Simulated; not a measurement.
# TiO2: deformation potentials from strained cells

What does a small strain do to the gap and valleys of TiO2? The cell was relaxed beforehand at this level; its volume lies 4.0 % under that of the starting entry.

Method: DFT PBEsol, scalar-relativistic, plane waves, PAW; PAW set soft_1.

Most raw output is cut from this account.

### 1. The structure

It takes space group R3m (No. 160, trigonal). Conventional cell: a = 5.941 Å, b = 5.941 Å, c = 14.092 Å, α = 90.00°, β = 90.00°, γ = 120.00°. Nearest to Ti lie 4 O at 1.81 to 1.96 Å. Nearest to Ti lie 6 O at 1.82 to 2.10 Å. Nearest to O lie 3 Ti at 1.81 to 2.10 Å. Nearest to O lie 4 Ti at 1.96 to 2.09 Å. O has 3 Ti at 1.95 Å nearest. O has 2 Ti at 1.82 Å nearest. Farther neighbours and most contacts between anions are not listed.

As a file:

```cif
data_structure
_symmetry_space_group_name_H-M 'P 1'
_symmetry_Int_Tables_number 1
_cell_length_a 5.8162
_cell_length_b 5.8162
_cell_length_c 5.8162
_cell_angle_alpha 61.423
_cell_angle_beta 61.423
_cell_angle_gamma 61.423
_cell_volume 143.57
loop_
_atom_site_label
_atom_site_type_symbol
_atom_site_fract_x
_atom_site_fract_y
_atom_site_fract_z
_atom_site_occupancy
Ti1 Ti 0.24268 0.24268 0.24268 1
Ti2 Ti 0.09932 0.63097 0.63097 1
Ti3 Ti 0.63097 0.09932 0.63097 1
Ti4 Ti 0.63097 0.63097 0.09932 1
O5 O 0.36636 0.36636 0.86900 1
O6 O 0.36636 0.86900 0.36636 1
O7 O 0.86900 0.36636 0.36636 1
O8 O 0.38196 0.38196 0.38196 1
O9 O 0.86509 0.86509 0.86509 1
O10 O 0.42149 0.87418 0.87418 1
O11 O 0.87418 0.42149 0.87418 1
O12 O 0.87418 0.87418 0.42149 1
```

### 2. Tighter thresholds

The runs that follow take small differences, which need a base closer to rest than an ordinary relaxation gives.

input.yaml reads:

```yaml
crystal:
  lattice:
    - [2.9704170982, 1.7149711112, 4.6972142785]
    - [-2.9704170982, 1.7149711112, 4.6972142785]
    - [0.0, -3.4299422225, 4.6972142785]
  atoms:
    - { symbol: Ti, position: [0.2426832949, 0.2426832949, 0.2426832949] }
    - { symbol: Ti, position: [0.0993204045, 0.6309695223, 0.6309695223] }
    - { symbol: Ti, position: [0.6309695223, 0.0993204045, 0.6309695223] }
    - { symbol: Ti, position: [0.6309695223, 0.6309695223, 0.0993204045] }
    - { symbol: O, position: [0.3663576936, 0.3663576936, 0.8689974388] }
    - { symbol: O, position: [0.3663576936, 0.8689974388, 0.3663576936] }
    - { symbol: O, position: [0.8689974388, 0.3663576936, 0.3663576936] }
    - { symbol: O, position: [0.3819600066, 0.3819600066, 0.3819600066] }
    - { symbol: O, position: [0.8650902843, 0.8650902843, 0.8650902843] }
    - { symbol: O, position: [0.4214949511, 0.874175094, 0.874175094] }
    - { symbol: O, position: [0.874175094, 0.4214949511, 0.874175094] }
    - { symbol: O, position: [0.874175094, 0.874175094, 0.4214949511] }
kpoints:
  mp_grid: { grid: [6, 6, 6] }
hamiltonian:
  xc: pbesol
  pseudopotentials: { kind: paw, paw: { folder: soft_1 }, xc_functional: pbe }
scf:
  occupations: { method: fixed }
output:
  forces: true
  stress: true
  eigenvalues: true
basis:
  ecutwfc: 600.0
relax:
  adjacent_minimum: "off"
  f_tol: 0.001
  max_steps: 60
  cell: { stress_tol: 0.01 }
```

Launch:

```console
$ dft run input.yaml --threads 4 --pin off --max-ram 16384MiB --backend cpu --events-out ev --progress --plain --runs-dir out
```

Elapsed: 38 s, on 4 threads of Arm Neoverse V1, shared host; peak memory 0.8 GiB; 2.5 min of CPU time.

Little changed from the start: no atom moved by 0.005 Å and no cell edge by 0.1 %.

This step gave:

```
free energy                         : -14397.2410 eV
pressure                            : 0.004840 GPa
energy per atom                     : -1199.7701 eV
volume per atom                     : 11.96 Å³/atom
VBM k                               : 0, 0, -0.5
CBM k                               : 0, 0, 0
gap on the ground-state mesh        : 2.531 eV
direct gap on the ground-state mesh : 2.755 eV
```

### 3. Curvature at the band edges

The curvature is taken from levels at small steps around each extremum, in 13 directions and at two step lengths.

input.yaml, as its differences from that of step 2:

```diff
@@ -24,13 +24,24 @@
 scf:
-  occupations: { method: fixed }
+  occupations: { method: gaussian, width: 0.01 }
+  n_extra_bands: 18
 output:
-  forces: true
-  stress: true
   eigenvalues: true
+  eigenstates:
+    kpoints:
+      - [0.0, 0.0, 0.0]
+      - [0.003782053, -0.003782053, 0.0]
+      - [0.002183569, 0.002183569, -0.004367138]
+      - [0.005980679, 0.005980679, 0.005980679]
+      - [0.004218331, -0.001130299, -0.003088033]
+      - [0.001130299, -0.004218331, 0.003088033]
+      - [0.006903294, 0.001554664, 0.004228979]
+      - [-0.001554664, -0.006903294, -0.004228979]
+      [... 98 more points cut here ...]
 basis:
   ecutwfc: 600.0
-relax:
-  adjacent_minimum: "off"
-  f_tol: 0.001
-  max_steps: 60
-  cell: { stress_tol: 0.01 }
+checkpoint:
+  read: start.run
+  write: ck
+  compress: false
+  write_wavefunctions: false
+  write_every: 100000
```

The job ended after 61 s (4 threads; peak memory 1.2 GiB).

Numbers from this step:

- free energy: -14397.2411 eV
- gap: 2.531 eV
- least direct gap at the extrema: 2.820 eV

Principal masses from central differences at 0.008 and 0.03 1/Å; none where several bands meet, where no mass tensor could be fitted or where the gap at the point is too small for a parabola. Band extrema:

| band | point | k1 | k2 | k3 | valleys in the zone | degeneracy | E - E_VBM (eV) | direct gap there (eV) | m1 (m_e) | m2 (m_e) | m3 (m_e) | DOS mass of one valley (m_e) | conductivity mass (m_e) | non-parabolicity (1/eV) |
| --- | --- | --- | --- | --- | --- | --- | --- | --- | --- | --- | --- | --- | --- | --- |
| conduction | Γ | 0 | 0 | 0 | 1 | 2 | 2.531 | 2.976 | - | - | - | - | - | - |
| valence | L | 0 | 0 | -0.5 | 3 | 1 | 0 | 2.82 | - | - | - | - | - | - |

The refined gap is 2.531 eV, within a few meV of the value on the ground-state mesh.

### 4. Strained cell: uniform, +0.5 %

Uniform scaling of the cell gives the volume potentials and the stiffness against it.

The cell differs from the one that the last finished run ended in (a 5.816 → 5.845 Å, b 5.816 → 5.845 Å, c 5.816 → 5.845 Å).

input.yaml reads:

```yaml
crystal:
  lattice:
    - [2.9852691837, 1.7235459668, 4.7207003499]
    - [-2.9852691837, 1.7235459668, 4.7207003499]
    - [0.0, -3.4470919336, 4.7207003499]
  atoms:
    - { symbol: Ti, position: [0.2426832949, 0.2426832949, 0.2426832949] }
    - { symbol: Ti, position: [0.0993204045, 0.6309695223, 0.6309695223] }
    - { symbol: Ti, position: [0.6309695223, 0.0993204045, 0.6309695223] }
    - { symbol: Ti, position: [0.6309695223, 0.6309695223, 0.0993204045] }
    - { symbol: O, position: [0.3663576936, 0.3663576936, 0.8689974388] }
    - { symbol: O, position: [0.3663576936, 0.8689974388, 0.3663576936] }
    - { symbol: O, position: [0.8689974388, 0.3663576936, 0.3663576936] }
    - { symbol: O, position: [0.3819600066, 0.3819600066, 0.3819600066] }
    - { symbol: O, position: [0.8650902843, 0.8650902843, 0.8650902843] }
    - { symbol: O, position: [0.4214949511, 0.874175094, 0.874175094] }
    - { symbol: O, position: [0.874175094, 0.4214949511, 0.874175094] }
    - { symbol: O, position: [0.874175094, 0.874175094, 0.4214949511] }
kpoints:
  mp_grid: { grid: [3, 3, 3] }
hamiltonian:
  xc: pbesol
  pseudopotentials: { kind: paw, paw: { folder: soft_1 }, xc_functional: pbe }
scf:
  occupations: { method: gaussian, width: 0.01 }
  n_extra_bands: 12
output:
  forces: true
  stress: true
  eigenvalues: true
  eigenstates:
    kpoints: [[0.0, 0.0, 0.0], [0.0, 0.0, 0.5], [0.0, 0.5, 0.0], [0.5, 0.0, 0.0]]
  write_potential: true
  volumetric_format: npy
basis:
  ecutwfc: 600.0
relax:
  adjacent_minimum: "off"
  f_tol: 0.002
  max_steps: 30
```

Elapsed: 25 s, on 4 threads; peak memory 0.64 GiB.

Relaxation path:

| step | energy less that of the first step (eV) | largest force component (eV/Å) |
| --- | --- | --- |
| 1 | 0.0000 | 0.2475 |
| 2 | -0.0077 | 0.1308 |
| 3 | -0.0093 | 0.0373 |
| 4 | -0.0094 | 0.0127 |
| 5 | -0.0094 | 0.0065 |
| 6 | -0.0094 | 0.0028 |
| 7 | -0.0094 | 0.0006 |

Forces are held to the 6 operations that the run works with; a distortion that breaks them can't arise in this run.

The atoms that moved most (Å):

| atom | dx | dy | dz | length |
| --- | --- | --- | --- | --- |
| O5 | 0.000 | -0.011 | -0.009 | 0.014 |
| O6 | -0.009 | 0.005 | -0.009 | 0.014 |
| O7 | 0.009 | 0.005 | -0.009 | 0.014 |
| O12 | 0.000 | -0.011 | 0.007 | 0.013 |
| O10 | 0.009 | 0.005 | 0.007 | 0.013 |
| O11 | -0.009 | 0.005 | 0.007 | 0.013 |
| O9 | 0.000 | 0.000 | -0.005 | 0.005 |

The relaxed structure:

```xyz
12
Lattice="2.9853 1.7235 4.7207 -2.9853 1.7235 4.7207 0.0000 -3.4471 4.7207" Properties=species:S:1:pos:R:3 pbc="T T T"
Ti    0.0000    0.0000    3.4391
Ti   -1.5894   -0.9176    6.4275
Ti    1.5894   -0.9176    6.4275
Ti    0.0000    1.8353    6.4275
O     0.0000   -1.7436    7.5523
O    -1.5100    0.8718    7.5523
O     1.5100    0.8718    7.5523
O     0.0000    0.0000    5.4137
O     0.0000    0.0000   12.2461
O    -1.3421   -0.7748   10.2502
O     1.3421   -0.7748   10.2502
O     0.0000    1.5497   10.2502
```

A gap read on the k-mesh alone can miss the band edges.

From the run's Fermi level; bands 1 to 48 are filled. Levels at the listed points:

| k1 | k2 | k3 | band 46 (eV) | band 47 (eV) | band 48 (eV) | band 49 (eV) | band 50 (eV) | band 51 (eV) |
| --- | --- | --- | --- | --- | --- | --- | --- | --- |
| 0 | 0 | 0 | -1.761 | -1.761 | -1.718 | 1.297 | 1.297 | 1.982 |
| 0 | 0 | 0.5 | -1.922 | -1.695 | -1.254 | 1.57 | 1.713 | 1.911 |
| 0 | 0.5 | 0 | -1.922 | -1.695 | -1.254 | 1.57 | 1.713 | 1.911 |
| 0.5 | 0 | 0 | -1.922 | -1.695 | -1.254 | 1.57 | 1.713 | 1.911 |

The pressure is -1.48 GPa.

### 5. Strained cell: uniform, -0.5 %

The same strain reversed: the difference of the two runs gives the linear term.

The cell differs from the one that the last finished run ended in (a 5.845 → 5.787 Å, b 5.845 → 5.787 Å, c 5.845 → 5.787 Å).

input.yaml, as its differences from that of step 4:

```diff
@@ -2,5 +2,5 @@
   lattice:
-    - [2.9852691837, 1.7235459668, 4.7207003499]
-    - [-2.9852691837, 1.7235459668, 4.7207003499]
-    - [0.0, -3.4470919336, 4.7207003499]
+    - [2.9555650127, 1.7063962557, 4.6737282071]
+    - [-2.9555650127, 1.7063962557, 4.6737282071]
+    - [0.0, -3.4127925114, 4.6737282071]
   atoms:
```

It took 21 s on 4 threads; peak memory 0.64 GiB; 79 s of CPU time.

Relaxation path:

| step | energy less that of the first step (eV) | largest force component (eV/Å) |
| --- | --- | --- |
| 1 | 0.0000 | 0.2526 |
| 2 | -0.0079 | 0.1260 |
| 3 | -0.0096 | 0.0365 |
| 4 | -0.0097 | 0.0125 |
| 5 | -0.0097 | 0.0054 |
| 6 | -0.0097 | 0.0015 |

The run keeps the 6 symmetry operations that it works with, so distortions that break them were not tested.

The atoms that moved most (Å):

| atom | dx | dy | dz | length |
| --- | --- | --- | --- | --- |
| O5 | 0.000 | 0.011 | 0.009 | 0.015 |
| O6 | 0.010 | -0.006 | 0.009 | 0.015 |
| O7 | -0.010 | -0.006 | 0.009 | 0.015 |
| O11 | 0.010 | -0.006 | -0.007 | 0.013 |
| O10 | -0.010 | -0.006 | -0.007 | 0.013 |
| O12 | 0.000 | 0.011 | -0.007 | 0.013 |
| O8 | 0.000 | 0.000 | -0.005 | 0.005 |

Final coordinates:

```cif
data_structure
_symmetry_space_group_name_H-M 'P 1'
_symmetry_Int_Tables_number 1
_cell_length_a 5.7871
_cell_length_b 5.7871
_cell_length_c 5.7871
_cell_angle_alpha 61.423
_cell_angle_beta 61.423
_cell_angle_gamma 61.423
_cell_volume 141.43
loop_
_atom_site_label
_atom_site_type_symbol
_atom_site_fract_x
_atom_site_fract_y
_atom_site_fract_z
_atom_site_occupancy
Ti1 Ti 0.24242 0.24242 0.24242 1
Ti2 Ti 0.09973 0.63060 0.63060 1
Ti3 Ti 0.63060 0.09973 0.63060 1
Ti4 Ti 0.63060 0.63060 0.09973 1
O5 O 0.36815 0.36815 0.86743 1
O6 O 0.36815 0.86743 0.36815 1
O7 O 0.86743 0.36815 0.36815 1
O8 O 0.38159 0.38159 0.38159 1
O9 O 0.86545 0.86545 0.86545 1
O10 O 0.41882 0.87482 0.87482 1
O11 O 0.87482 0.41882 0.87482 1
O12 O 0.87482 0.87482 0.41882 1
```

From the run's Fermi level; bands 1 to 48 are filled. Levels at the listed points:

| k1 | k2 | k3 | band 46 (eV) | band 47 (eV) | band 48 (eV) | band 49 (eV) | band 50 (eV) | band 51 (eV) |
| --- | --- | --- | --- | --- | --- | --- | --- | --- |
| 0 | 0 | 0 | -1.735 | -1.735 | -1.656 | 1.277 | 1.277 | 1.977 |
| 0 | 0 | 0.5 | -1.914 | -1.7 | -1.234 | 1.582 | 1.744 | 1.949 |
| 0 | 0.5 | 0 | -1.914 | -1.7 | -1.234 | 1.582 | 1.744 | 1.949 |
| 0.5 | 0 | 0 | -1.914 | -1.7 | -1.234 | 1.582 | 1.744 | 1.949 |

The pressure is 1.59 GPa.

First to last step the energy falls by 0.010 eV; the largest move, 0.015 Å, is that of O5 and 2 other atoms alike.

### 6. Strained cell: along x, +0.5 %

A stretch along x gives the potentials and stresses for that axis.

The cell differs from the one that the last finished run ended in (a 5.787 → 5.824 Å, b 5.787 → 5.824 Å, c 5.787 → 5.816 Å, γ 61.4 → 61.7°).

input.yaml, as its differences from that of step 5:

```diff
@@ -2,5 +2,5 @@
   lattice:
-    - [2.9555650127, 1.7063962557, 4.6737282071]
-    - [-2.9555650127, 1.7063962557, 4.6737282071]
-    - [0.0, -3.4127925114, 4.6737282071]
+    - [2.9852691837, 1.7149711112, 4.6972142785]
+    - [-2.9852691837, 1.7149711112, 4.6972142785]
+    - [0.0, -3.4299422225, 4.6972142785]
   atoms:
```

The job ended after 32 s (4 threads; peak memory 0.66 GiB).

Relaxation path:

| step | energy less that of the first step (eV) | largest force component (eV/Å) |
| --- | --- | --- |
| 1 | 0.0000 | 0.1413 |
| 2 | -0.0015 | 0.0483 |
| 3 | -0.0018 | 0.0085 |
| 4 | -0.0019 | 0.0067 |
| 5 | -0.0019 | 0.0034 |
| 6 | -0.0019 | 0.0005 |

Forces are held to the 2 operations that the run works with; a distortion that breaks them can't arise in this run.

The relaxed structure:

```xyz
12
Lattice="2.9853 1.7150 4.6972 -2.9853 1.7150 4.6972 0.0000 -3.4299 4.6972" Properties=species:S:1:pos:R:3 pbc="T T T"
Ti    0.0000   -0.0012    3.4186
Ti   -1.5899   -0.9105    6.3922
Ti    1.5899   -0.9105    6.3922
Ti    0.0000    1.8243    6.4008
O     0.0000   -1.7285    7.5169
O    -1.5037    0.8631    7.5228
O     1.5037    0.8631    7.5228
O     0.0000   -0.0015    5.3838
O     0.0000    0.0029   12.1907
O    -1.3436   -0.7765   10.1945
O     1.3436   -0.7765   10.1945
O     0.0000    1.5515   10.1929
```

From the run's Fermi level; bands 1 to 48 are filled. Levels at the listed points:

| k1 | k2 | k3 | band 46 (eV) | band 47 (eV) | band 48 (eV) | band 49 (eV) | band 50 (eV) | band 51 (eV) |
| --- | --- | --- | --- | --- | --- | --- | --- | --- |
| 0 | 0 | 0 | -1.754 | -1.749 | -1.69 | 1.285 | 1.297 | 1.986 |
| 0 | 0 | 0.5 | -1.914 | -1.698 | -1.239 | 1.581 | 1.722 | 1.93 |
| 0 | 0.5 | 0 | -1.917 | -1.693 | -1.243 | 1.574 | 1.722 | 1.92 |
| 0.5 | 0 | 0 | -1.917 | -1.693 | -1.243 | 1.574 | 1.722 | 1.92 |

### 7. Strained cell: along x, -0.5 %

The opposite sign, so that central differences cancel the even orders.

The cell differs from the one that the last finished run ended in (a 5.824 → 5.809 Å, b 5.824 → 5.809 Å, γ 61.7 → 61.2°).

input.yaml, as its differences from that of step 6:

```diff
@@ -2,4 +2,4 @@
   lattice:
-    - [2.9852691837, 1.7149711112, 4.6972142785]
-    - [-2.9852691837, 1.7149711112, 4.6972142785]
+    - [2.9555650127, 1.7149711112, 4.6972142785]
+    - [-2.9555650127, 1.7149711112, 4.6972142785]
     - [0.0, -3.4299422225, 4.6972142785]
```

Wall time 34 s (4 threads); peak memory 0.66 GiB; 2.2 min of CPU time.

Relaxation path:

| step | energy less that of the first step (eV) | largest force component (eV/Å) |
| --- | --- | --- |
| 1 | 0.0000 | 0.1462 |
| 2 | -0.0016 | 0.0496 |
| 3 | -0.0019 | 0.0090 |
| 4 | -0.0019 | 0.0062 |
| 5 | -0.0019 | 0.0045 |
| 6 | -0.0019 | 0.0006 |

The run keeps the 2 symmetry operations that it works with, so distortions that break them were not tested.

The relaxed structure:

```
Ti O
1.0
     2.95557    1.71497    4.69721
    -2.95557    1.71497    4.69721
     0.00000   -3.42994    4.69721
Ti O
4 8
Direct
  0.24285 0.24285 0.24254
  0.09982 0.63052 0.63133
  0.63052 0.09982 0.63133
  0.63040 0.63040 0.09899
  0.36730 0.36730 0.86862
  0.36687 0.86837 0.36668
  0.86837 0.36687 0.36668
  0.38199 0.38199 0.38154
  0.86477 0.86477 0.86562
  0.42002 0.87538 0.87401
  0.87538 0.42002 0.87401
  0.87426 0.87426 0.42120
```

From the run's Fermi level; bands 1 to 48 are filled. Levels at the listed points:

| k1 | k2 | k3 | band 46 (eV) | band 47 (eV) | band 48 (eV) | band 49 (eV) | band 50 (eV) | band 51 (eV) |
| --- | --- | --- | --- | --- | --- | --- | --- | --- |
| 0 | 0 | 0 | -1.743 | -1.737 | -1.681 | 1.282 | 1.295 | 1.98 |
| 0 | 0 | 0.5 | -1.918 | -1.691 | -1.243 | 1.575 | 1.741 | 1.934 |
| 0 | 0.5 | 0 | -1.916 | -1.697 | -1.24 | 1.583 | 1.741 | 1.944 |
| 0.5 | 0 | 0 | -1.916 | -1.697 | -1.24 | 1.583 | 1.741 | 1.944 |

First to last step the energy falls by 0.002 eV; the largest move, 0.008 Å, is that of O5.

### 8. Strained cell: along z, +0.5 %

A stretch along z gives the potentials and stresses for that axis.

The cell differs from the one that the last finished run ended in (a 5.809 → 5.835 Å, b 5.809 → 5.835 Å, c 5.816 → 5.835 Å).

input.yaml, as its differences from that of step 7:

```diff
@@ -2,5 +2,5 @@
   lattice:
-    - [2.9555650127, 1.7149711112, 4.6972142785]
-    - [-2.9555650127, 1.7149711112, 4.6972142785]
-    - [0.0, -3.4299422225, 4.6972142785]
+    - [2.9704170982, 1.7149711112, 4.7207003499]
+    - [-2.9704170982, 1.7149711112, 4.7207003499]
+    - [0.0, -3.4299422225, 4.7207003499]
   atoms:
```

Wall time 22 s (4 threads); peak memory 0.65 GiB.

(Continued in part 2 of 2.)

[Launcher and loader lines and one remark on files are left out of these logs.]

[Logs are printed without paths, hosts, clocks, repeated set-up lines and the standing remarks that a program may print on its own settings, such as how far it seeks lower states.]

[Hosts, paths, dates, database ids (printed as entryN), source tags and the programs' standing remarks are cut or masked in the printed files.]
